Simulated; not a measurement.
**CaFe2As2: parallel and opposed starts**

A self-consistent run ends on one state, which hangs on the start. Several orders of CaFe2As2 are therefore started and their energies compared.

Method: PBEsol; plane-wave spin-polarised DFT, collinear, default PAW files, self-consistent single point.

Experimental background.

“Low energy spin dynamics in the antiferromagnetic phase of CaFe2As2” (2009, arxiv:0902.4492) quotes from earlier work for CaFe2As2, orthorhombic, antiferromagnetic (earlier neutron work quoted by the paper): moment (ordered moment per Fe) about 0.8 μB [Literature neutron value, given elsewhere in the paper as roughly 0.8; measured on …].

Most raw output is cut from this account.

In doubt: warnings of the run leave room for a lower electronic state (step 4), so energies may not be the lowest and differences between runs may mislead.

### 1. Set-up

Symmetry: Fmmm, No. 69, orthorhombic system. Conventional cell: a = 5.488 Å, b = 5.495 Å, c = 11.802 Å, α = 90.00°, β = 90.00°, γ = 90.00°. Nearest to Ca lie 8 As at 3.11 Å. Nearest to Fe lie 4 As at 2.45 Å. Nearest to As lie 4 Fe at 2.45 Å and 1 As at 2.92 Å and 4 Ca at 3.11 Å. Farther neighbours are not listed.

As a file:

```cif
data_structure
_symmetry_space_group_name_H-M 'P 1'
_symmetry_Int_Tables_number 1
_cell_length_a 6.5095
_cell_length_b 6.5080
_cell_length_c 3.8832
_cell_angle_alpha 72.666
_cell_angle_beta 72.623
_cell_angle_gamma 34.711
_cell_volume 88.98
loop_
_atom_site_label
_atom_site_type_symbol
_atom_site_fract_x
_atom_site_fract_y
_atom_site_fract_z
_atom_site_occupancy
Ca1 Ca 0.50000 0.50000 0.50000 1
Fe2 Fe 0.25000 0.25000 0.25000 1
Fe3 Fe 0.75000 0.75000 0.75000 1
As4 As 0.87624 0.87624 0.12376 1
As5 As 0.12376 0.12376 0.87624 1
```

### 2. Start 1: ferro ++

The density is converged from the given moments; the state reached depends on that start.

All moments start parallel, the simplest order.

input.yaml reads:

```yaml
crystal:
  lattice:
    - [0.0, 2.7476037344, 5.9011939204]
    - [2.7440008356, 0.0, 5.9011939204]
    - [2.7440008356, 2.7476037344, 0.0]
  atoms:
    - { symbol: Ca, position: [0.5, 0.5, 0.5] }
    - { symbol: Fe, position: [0.25, 0.25, 0.25], spin: 2.8 }
    - { symbol: Fe, position: [0.75, 0.75, 0.75], spin: 2.8 }
    - { symbol: As, position: [0.8762355, 0.8762355, 0.1237645] }
    - { symbol: As, position: [0.1237645, 0.1237645, 0.8762355] }
magnetization:
  spin_polarized: true
kpoints:
  mp_grid: { grid: [10, 10, 10] }
hamiltonian:
  xc: pbesol
scf:
  occupations: { method: fermi_dirac, width: 0.1 }
checkpoint:
  write: ground.run
  compress: false
  write_wavefunctions: false
  write_every: 100000
```

Command:

```sh
$ dft run input.yaml --threads 8 --pin off --max-ram 15360MiB --backend cpu --events-out ev --progress --plain --runs-dir out
```

Wall time 23 s (8 threads of Intel Xeon at 2.70GHz, shared host); peak memory 1.3 GiB.

Site moment by atom:

| atom | site moment (μB) |
| --- | --- |
| Ca1 | 0.04 |
| Fe2 | 2.33 |
| Fe3 | 2.33 |
| As4 | -0.02 |
| As5 | -0.02 |

The run ends ferromagnetic, with moments up to 2.33 μB.

### 3. Start 2: antiferro +−

Now an order with opposed moments, at the same cutoff and smearing.

input.yaml, as its differences from that of step 2:

```diff
@@ -8,3 +8,3 @@
     - { symbol: Fe, position: [0.25, 0.25, 0.25], spin: 2.8 }
-    - { symbol: Fe, position: [0.75, 0.75, 0.75], spin: 2.8 }
+    - { symbol: Fe, position: [0.75, 0.75, 0.75], spin: -2.8 }
     - { symbol: As, position: [0.8762355, 0.8762355, 0.1237645] }
```

It took 44 s on 8 threads; peak memory 1.3 GiB.

Site moment by atom:

| atom | site moment (μB) |
| --- | --- |
| Ca1 | 0.00 |
| Fe2 | 1.97 |
| Fe3 | -1.97 |
| As4 | 0.00 |
| As5 | 0.00 |

The run ends antiferromagnetic, with moments up to 1.97 μB, 9.32 meV an atom above the first run in free energy.

### 4. Start 3: antiferro q=(1/2,1/2,0) +−+−

Wavevectors q are in fractions of the reciprocal vectors of the first cell as typed.

The cell is doubled to 10 atoms to hold this order.

input.yaml, the sections that differ from step 3:

```yaml
crystal:
  lattice:
    - [0.0, 5.4952074688, 11.8023878408]
    - [2.7440008356, 2.7476037344, 11.8023878408]
    - [2.7440008356, 2.7476037344, 0.0]
  atoms:
    - { symbol: Ca, position: [0.0, 0.5, 0.5] }
    - { symbol: Ca, position: [0.5, 0.5, 0.5] }
    - { symbol: Fe, position: [0.0, 0.25, 0.25], spin: 2.8 }
    - { symbol: Fe, position: [0.5, 0.25, 0.25], spin: -2.8 }
    - { symbol: Fe, position: [0.0, 0.75, 0.75], spin: 2.8 }
    - { symbol: Fe, position: [0.5, 0.75, 0.75], spin: -2.8 }
    - { symbol: As, position: [0.0, 0.8762355, 0.1237645] }
    - { symbol: As, position: [0.5, 0.8762355, 0.1237645] }
    - { symbol: As, position: [0.0, 0.1237645, 0.8762355] }
    - { symbol: As, position: [0.5, 0.1237645, 0.8762355] }
kpoints:
  mp_grid: { grid: [5, 10, 10] }
# magnetization, hamiltonian, scf, checkpoint: as in step 3
```

Wall time 36 s (8 threads); peak memory 2.4 GiB; 4 min of CPU time.

Site moment by atom:

| atom | site moment (μB) |
| --- | --- |
| Ca1 | 0.00 |
| Ca2 | 0.00 |
| Fe3 | 1.97 |
| Fe4 | -1.97 |
| Fe5 | 1.97 |
| Fe6 | -1.97 |
| As7 | 0.00 |
| As8 | 0.00 |
| As9 | 0.00 |
| As10 | 0.00 |

The run ends antiferromagnetic, with moments up to 1.97 μB, 13.0 meV an atom above the first run in free energy.

### 5. Start 4: antiferro q=(1/2,0,1/2) +−+−

A self-consistent run from these starting moments shows which magnetic state they lead to.

The cell is doubled to 10 atoms to hold this order.

This run holds the same structure in another cell (b 12.425 → 6.508 Å, c 3.883 → 8.518 Å, α 71.8 → 40.2°, β 72.6 → 25.8°, γ 17.4 → 34.7°).

input.yaml, the sections that differ from step 4:

```yaml
crystal:
  lattice:
    - [0.0, 5.4952074688, 11.8023878408]
    - [2.7440008356, 0.0, 5.9011939204]
    - [2.7440008356, 5.4952074688, 5.9011939204]
  atoms:
    - { symbol: Ca, position: [0.0, 0.5, 0.5] }
    - { symbol: Ca, position: [0.5, 0.5, 0.5] }
    - { symbol: Fe, position: [0.0, 0.25, 0.25], spin: 2.8 }
    - { symbol: Fe, position: [0.5, 0.25, 0.25], spin: -2.8 }
    - { symbol: Fe, position: [0.0, 0.75, 0.75], spin: 2.8 }
    - { symbol: Fe, position: [0.5, 0.75, 0.75], spin: -2.8 }
    - { symbol: As, position: [0.3762355, 0.8762355, 0.1237645] }
    - { symbol: As, position: [0.8762355, 0.8762355, 0.1237645] }
    - { symbol: As, position: [0.6237645, 0.1237645, 0.8762355] }
    - { symbol: As, position: [0.1237645, 0.1237645, 0.8762355] }
# magnetization, kpoints, hamiltonian, scf, checkpoint: as in step 4
```

Wall time 36 s (8 threads); peak memory 2.3 GiB; 3.9 min of CPU time.

The run ends antiferromagnetic, with moments up to 2.17 μB, 33.8 meV an atom below the first run in free energy.

### 6. Start 5: antiferro q=(0,1/2,1/2) +−+−

The cell is doubled to 10 atoms to hold this order.

This run holds the same structure in another cell (a 13.019 → 6.509 Å, b 6.508 → 13.016 Å, α 40.2 → 25.8°, β 25.8 → 40.1°).

input.yaml, the sections that differ from step 5:

```yaml
crystal:
  lattice:
    - [0.0, 2.7476037344, 5.9011939204]
    - [5.4880016712, 0.0, 11.8023878408]
    - [5.4880016712, 2.7476037344, 5.9011939204]
  atoms:
    - { symbol: Ca, position: [0.5, 0.0, 0.5] }
    - { symbol: Ca, position: [0.5, 0.5, 0.5] }
    - { symbol: Fe, position: [0.25, 0.0, 0.25], spin: 2.8 }
    - { symbol: Fe, position: [0.25, 0.5, 0.25], spin: -2.8 }
    - { symbol: Fe, position: [0.75, 0.0, 0.75], spin: 2.8 }
    - { symbol: Fe, position: [0.75, 0.5, 0.75], spin: -2.8 }
    - { symbol: As, position: [0.8762355, 0.3762355, 0.1237645] }
    - { symbol: As, position: [0.8762355, 0.8762355, 0.1237645] }
    - { symbol: As, position: [0.1237645, 0.6237645, 0.8762355] }
    - { symbol: As, position: [0.1237645, 0.1237645, 0.8762355] }
kpoints:
  mp_grid: { grid: [10, 5, 10] }
# magnetization, hamiltonian, scf, checkpoint: as in step 5
```

Run time: 34 s. Hardware: 8 threads; peak memory 2.4 GiB.

The run ends antiferromagnetic, with moments up to 2.17 μB, 34.1 meV an atom below the first run in free energy.

### 7. Start 6: antiferro q=(0,1/2,1/2) +−−+

The cell is doubled to 10 atoms to hold this order.

input.yaml, as its differences from that of step 6:

```diff
@@ -10,4 +10,4 @@
     - { symbol: Fe, position: [0.25, 0.5, 0.25], spin: -2.8 }
-    - { symbol: Fe, position: [0.75, 0.0, 0.75], spin: 2.8 }
-    - { symbol: Fe, position: [0.75, 0.5, 0.75], spin: -2.8 }
+    - { symbol: Fe, position: [0.75, 0.0, 0.75], spin: -2.8 }
+    - { symbol: Fe, position: [0.75, 0.5, 0.75], spin: 2.8 }
     - { symbol: As, position: [0.8762355, 0.3762355, 0.1237645] }
```

Run time: 37 s. Hardware: 8 threads; peak memory 2.3 GiB; 4.1 min of CPU time.

The run ends antiferromagnetic, with moments up to 2.11 μB, 22.0 meV an atom below the first run in free energy.

### 8. Ranking

Lowest of the starts tried; no proof of the ground state. Ranking, by row:

| typed order | final state | order kept | energy over the lowest (meV an atom) | energy (meV a magnetic atom) | largest moment (μB) | net moment (μB a cell) | atoms |
| --- | --- | --- | --- | --- | --- | --- | --- |
| antiferro q=(0,1/2,1/2) +-+- | antiferromagnetic | yes | 0 | 0 | 2.173 | 0 | 10 |
| antiferro q=(1/2,0,1/2) +-+- | antiferromagnetic | yes | 0.309 | 0.772 | 2.174 | 0 | 10 |
| antiferro q=(0,1/2,1/2) +--+ | antiferromagnetic | yes | 12.09 | 30.22 | 2.114 | 0 | 10 |
| ferro ++ | ferromagnetic | yes | 34.08 | 85.2 | 2.33 | 4.812 | 5 |
| antiferro +- | antiferromagnetic | yes | 43.4 | 108.5 | 1.97 | 0 | 5 |
| antiferro q=(1/2,1/2,0) +-+- | antiferromagnetic | yes | 47.12 | 117.8 | 1.972 | 0 | 10 |

### 9. Do the couplings give these energies?

Couplings from a run on the lowest state (constrained moments), the nearest shells, then any above a tenth of the largest J:

| pair | distance (Å) | mean J (meV) | range within the shell (meV) |
| --- | --- | --- | --- |
| Fe–Fe | 2.74 | -0.0522 | 24 |
| Fe–Fe | 3.88 | -9.14 | 0 |
| Fe–Fe | 5.49 | -4.52 | 3.8 |
| Fe–Fe | 5.90 | -1.81 | 0 |
| Fe–Fe | 6.14 | 1.20 | 1.3 |
| Fe–Fe | 6.51 | -0.159 | 1.5 |
| Fe–Fe | 7.06 | 0.390 | 1.9 |
| Fe–Fe | 7.77 | 0.365 | 0 |

With E = −Σ J e·e over ordered pairs, summed pair by pair out to 9.90 Å, the orders cost (meV a magnetic atom):

| typed order | self-consistent | from the couplings |
| --- | --- | --- |
| antiferro q=(0,1/2,1/2) +-+- | 0.0 | 0.0 |
| antiferro q=(1/2,0,1/2) +-+- | 0.8 | 121.4 |
| antiferro q=(0,1/2,1/2) +--+ | 30.2 | 119.8 |
| ferro ++ | 85.2 | 129.1 |
| antiferro +- | 108.5 | 146.5 |
| antiferro q=(1/2,1/2,0) +-+- | 117.8 | 142.6 |

### 10. Summary of results

```
lowest state found                : antiferromagnetic (typed antiferro q=(0,1/2,1/2) +−+−)
largest site moment in that state : 2.17 μB
net moment a cell in that state   : 0 μB
next state                        : antiferromagnetic, 0.772 meV a magnetic atom higher
```

In words: Of the runs that finished, the antiferromagnetic state from the start «antiferro q=(0,1/2,1/2) +−+−» lies lowest, with moments up to 2.17 μB, 0.77 meV a magnetic atom below the next, another antiferromagnetic state. The two lowest states lie so close that the mesh, the functional or spin–orbit coupling could swap them. The couplings rank the orders otherwise than the self-consistent runs; why was not tested.

**Limits.** Only free energies at a smearing of 0.1 eV are compared; with states at the Fermi level the differences shift at zero width. Only 6 distinct end states were reached, which is no proof of the ground state: further patterns and wavevectors are not in the ranking. Computed site moments are spin alone, inside a sphere; measured ones hold the orbital part as well. The cell is a computed entry of a database, at its computed volume; whether it is the phase that this substance takes at low temperature was not checked, so the results belong to this structure alone.

Comparison with the measured values:

| quantity | measured | PBEsol |
| --- | --- | --- |
| moment (Fe) (μB) | 0.8 | 2.17 (+171.7 %) |

Measured values from arxiv:0902.4492 (2009).

**Verdict.** The moment is off by +171.7 %. No cell relaxation is part of this session.

[Logs and program files are shortened in this print: banners, set-up blocks, solver, clock and traceback lines can be left out without a mark of their own.]

[Logs are printed without paths, hosts, clocks, repeated set-up lines and the standing remarks that a program may print on its own settings, such as how far it seeks lower states.]

[Hosts, paths, dates, database ids (printed as entryN), source tags and the programs' standing remarks are cut or masked in the printed files.]

[Where a cell is said to come from a database of computed structures, the database is the Materials Project.]
